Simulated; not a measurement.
# MgTe (Fm-3m): from the cell to its phonons, part 3 of 3

Wanted: phonon frequencies of MgTe (Fm-3m) and what follows from them.

DFT LDA, scalar-relativistic, plane waves, PAW; PAW set soft_1.

So far. Step 3 (Relaxing to small forces for the phonons): The forces vanish by symmetry and the pressure is -0.004 GPa, within the tolerances set. The cell now holds 24.98 Å³/atom. Step 4 (Zone-centre response): Before it was imposed, the acoustic sum rule was missed by 9.5e-5 eV/Å² and the charge sum rule by 0.0010 e. Small misses are needed for a sound result but don't prove that mesh and cutoff are converged. The lowest optical mode is real, 161 cm⁻¹. The relaxed cell has a = 5.846 Å (conventional setting).

### 5. Response at finite wavevector (continued)

Tetrahedra on a 20×20×20 mesh, mean over bins of 5 cm-1. Interpolated from a 4×4×4 q mesh. The phonon density of states by wavenumber; read off at these points:

```csv
wavenumber (cm⁻¹),phonon density of states (1/cm⁻¹/cell)
2,1.0e-5
18,6.5e-4
28,0.00195
42,0.0115
58,0.0399
68,0.0897
72,0.0534
82,0.0420
98,0.0320
102,0.0445
112,0.027
122,0.00152
138,0
152,0
168,0.0790
172,0.158
178,0.0930
192,0.0133
208,0.0104
218,0.00961
232,0.00945
248,0.0108
262,0.00767
272,0.00446
288,0
```

The partial phonon density of states has structure finer than the step of the table below, so its rows give means over 10 cm⁻¹, whole bins alone (the curve runs from -10 to 304 cm⁻¹). Peaks (cm⁻¹: height): Mg 173.4: 0.129; Te 66.9: 0.0771, 100.4: 0.0406, 173.4: 0.0164.

Phonopy on the run's constants, 17x17x17 mesh, Gaussian sigma 2.2 cm-1. Interpolated from a 4×4×4 q mesh. Partial phonon density of states against wavenumber; means over each step; values in 1/cm⁻¹/cell:

```csv
wavenumber (cm⁻¹),Mg,Te
0,7.9e-6,4.9e-5
10,2.7e-5,1.5e-4
20,1.3e-4,7.2e-4
30,3.7e-4,0.00228
40,0.00144,0.00790
50,0.00424,0.0233
60,0.00544,0.0465
70,0.00648,0.0630
80,0.00500,0.0398
90,0.00207,0.0202
100,0.00283,0.0327
110,0.00190,0.0269
120,3.0e-4,0.00628
130,1.0e-6,8.9e-5
140,0,0
150,2.3e-4,2.1e-5
160,0.0165,0.00170
170,0.0954,0.0120
180,0.0668,0.0127
190,0.0141,0.00139
200,0.0111,3.7e-4
210,0.00994,2.0e-4
220,0.00884,1.6e-4
230,0.0104,1.9e-4
240,0.00780,2.8e-4
250,0.0124,5.8e-4
260,0.00844,4.9e-4
270,0.00511,1.3e-4
280,0.00258,2.6e-5
290,1.3e-4,0
```

Second derivatives of the energy by pair, one row for each kind of neighbour of each atom listed. Each entry sums the pair over the periodic images of the supercell that the q mesh stands for, and in a polar crystal it holds the long-range dipole part too. Force constants by pair, by row:

```csv
atom,neighbour,distance (Å),third of the trace (eV/Å²),along the pair's line (eV/Å²)
Mg1,itself,0,3.046,–
Mg1,Te,2.923,-0.4237,-1.118
Mg1,Mg,4.134,0.0379,-0.3081
Mg1,Te,5.063,-0.0088,0.1216
Mg1,Mg,5.846,-0.1677,-0.3974
Mg1,Te,6.537,0.0149,0.1085
Mg1,Mg,7.16,-0.0061,-0.0668
Te2,itself,0,4.207,–
Te2,Mg,2.923,-0.4237,-1.118
Te2,Te,4.134,-0.1347,-0.7181
Te2,Mg,5.063,-0.0088,0.1216
Te2,Te,5.846,0.0098,-0.0363
Te2,Mg,6.537,0.0149,0.1085
Te2,Te,7.16,-0.0027,-0.033
```

Harmonic thermodynamic functions per atom, from the density of states. Interpolated from a 4×4×4 q mesh. Thermodynamic functions, by row:

```csv
T (K),F_vib (meV/atom),S (J/mol-atom/K),C_V (J/mol-atom/K)
0,24.78,0,0
50,23.81,5.845,10.19
100,18.16,15.76,18.19
200,-6.25,30.21,22.82
300,-42.78,39.72,23.95
400,-87.72,46.68,24.37
500,-139,52.14,24.57
600,-195.5,56.63,24.69
700,-256.2,60.44,24.75
800,-320.6,63.75,24.8
900,-388.2,66.67,24.83
1000,-458.7,69.29,24.85
```

Harmonic mean-square displacement, third of the trace. Interpolated from a 4×4×4 q mesh. Mean square displacements, by row:

```csv
T (K),Mg1 U_eq (Å²),Te2 U_eq (Å²)
0,0.00439,0.00175
100,0.0065,0.00399
300,0.01555,0.01116
600,0.03029,0.02217
```

Symmetry leaves 8 wavevectors to solve. The lowest mode among them, the acoustic zeros apart, lies at q = (0, -0.5, -0.5) and is real, 39.7 cm⁻¹.

### 6. Another isotope, element Mg, natural mass 24.305 amu

An isotope changes the mass and not the force constants, so no new electronic calculation is needed; the shifts show which modes move this element.

The same force constants with the mass of Mg changed from 24.305 to 25.983 u (phonopy, no LO-TO term). Both lists are sorted by frequency; levels can cross, so a row need not hold one and the same mode. Modes under 3 cm⁻¹ are left out. Isotope shifts, by row:

```csv
q,rank,natural mass (cm⁻¹),changed mass (cm⁻¹)
0 0 0,4,161,156.6
0 0 0,5,161,156.6
0 0 0,6,161,156.6
0 0 0.25,1,53.77,53.64
0 0 0.25,2,53.77,53.64
0 0 0.25,3,92.11,91.9
0 0 0.25,4,164.9,159.9
0 0 0.25,5,164.9,159.9
0 0 0.25,6,270.2,261.9
0 0 -0.5,1,64.32,64.32
0 0 -0.5,2,64.32,64.32
0 0 -0.5,3,123.2,123.2
0 0 -0.5,4,174.7,168.9
0 0 -0.5,5,174.7,168.9
0 0 -0.5,6,285.2,275.8
0 0.25 0.25,1,45.69,45.41
0 0.25 0.25,2,45.69,45.41
0 0.25 0.25,3,104.9,104.8
0 0.25 0.25,4,167.5,163
0 0.25 0.25,5,167.5,163
0 0.25 0.25,6,208.8,202.1
```

A mode of this element alone would shift by -3.28 %. The highest zone-centre frequency without the field goes from 161.0 to 156.6 cm⁻¹ (-2.8 %). The product of the frequency ratios over all optical modes at Γ is 0.920; the product rule, (m/m′)^(3k/2) (M′/M)^(3/2) with k = 1 such atoms and M the mass of the cell, gives 0.920.

### 7. Another isotope, element Te, natural mass 127.6 amu

The same for Te, from 127.60 to 129.91 u.

A mode of this element alone would shift by -0.89 %. The highest zone-centre frequency without the field goes from 161.0 to 160.8 cm⁻¹ (-0.1 %). The product of the frequency ratios over all optical modes at Γ is 0.996; the product rule, (m/m′)^(3k/2) (M′/M)^(3/2) with k = 1 such atoms and M the mass of the cell, gives 0.996.

### 8. Results

* space group after relaxation (within 0.01 Å): Fm-3m
* volume per atom: 25.0 Å³
* gap on the k-mesh: 0.388 eV
* highest optical mode at the zone centre (no LO-TO term): 161 cm⁻¹
* top of the zone-centre spectrum with the field: 253 cm⁻¹
* lowest optical zone-centre mode: 161 cm⁻¹
* mean high-frequency dielectric constant: 8.95
* mean static dielectric constant: 22.2
* largest Born charge (third of the trace): 2.67 e
* lowest mode on the q mesh (acoustic modes at Γ apart): 39.7 cm⁻¹
* highest frequency on the path or at a solved wavevector: 285 cm⁻¹
* zero-point energy per atom: 24.8 meV
* heat capacity at 300 K: 23.9 J/(mol atoms K)
* vibrational entropy at 300 K: 39.7 J/(mol atoms K)
* Debye temperature (second moment): 273 K
* imaginary modes on the 4×4×4 q mesh: none

The structure is a minimum as far as tested: no mode is imaginary at the 8 irreducible wavevectors of the 4×4×4 mesh, and the softest away from the acoustic zeros lies at 40 cm⁻¹. Without the field, the optical modes at Γ form one degenerate level at 161 cm⁻¹. The highest mode in this list at Γ, 161.0 cm⁻¹, is mostly motion of Mg (84 % of the kinetic energy). With the macroscopic field of the longitudinal modes the top of the zone-centre spectrum lies at 253 cm⁻¹, against 161 cm⁻¹ without it. Lattice motion raises the mean dielectric constant from 8.952 to 22.17. The strongest infrared line is at 161 cm⁻¹. On the path and the mesh, the widest gap between branches runs from 123 to 157 cm⁻¹. Spin-orbit coupling is left out, which can matter for the heavy elements here. The PAW files were made for PBE and serve the other functionals too. These are harmonic frequencies at zero temperature: anharmonic shifts, linewidths and thermal expansion are left out.

Measured cost of this study's runs, whether or not they are used above (LDA, MgTe, 2 atoms, cutoff 420 eV), all on 4 threads of Arm Neoverse V2, shared host:

| run | k-mesh | q-mesh | wall time |
| --- | --- | --- | --- |
| SCF | 6×6×6 | – | 0.35 s |
| cell relaxation | 10×10×10 | – | 3 s |
| cell relaxation | 12×12×12 | – | 1.6 s |
| DFPT phonons | 12×12×12 | – | 32 s |
| DFPT phonons | 12×12×12 | 4×4×4 | 3.9 min |

[Logs are printed without paths, hosts, clocks, repeated set-up lines and the standing remarks that a program may print on its own settings, such as how far it seeks lower states.]

[Hosts, paths, dates, database ids (printed as entryN), source tags and the programs' standing remarks are cut or masked in the printed files.]
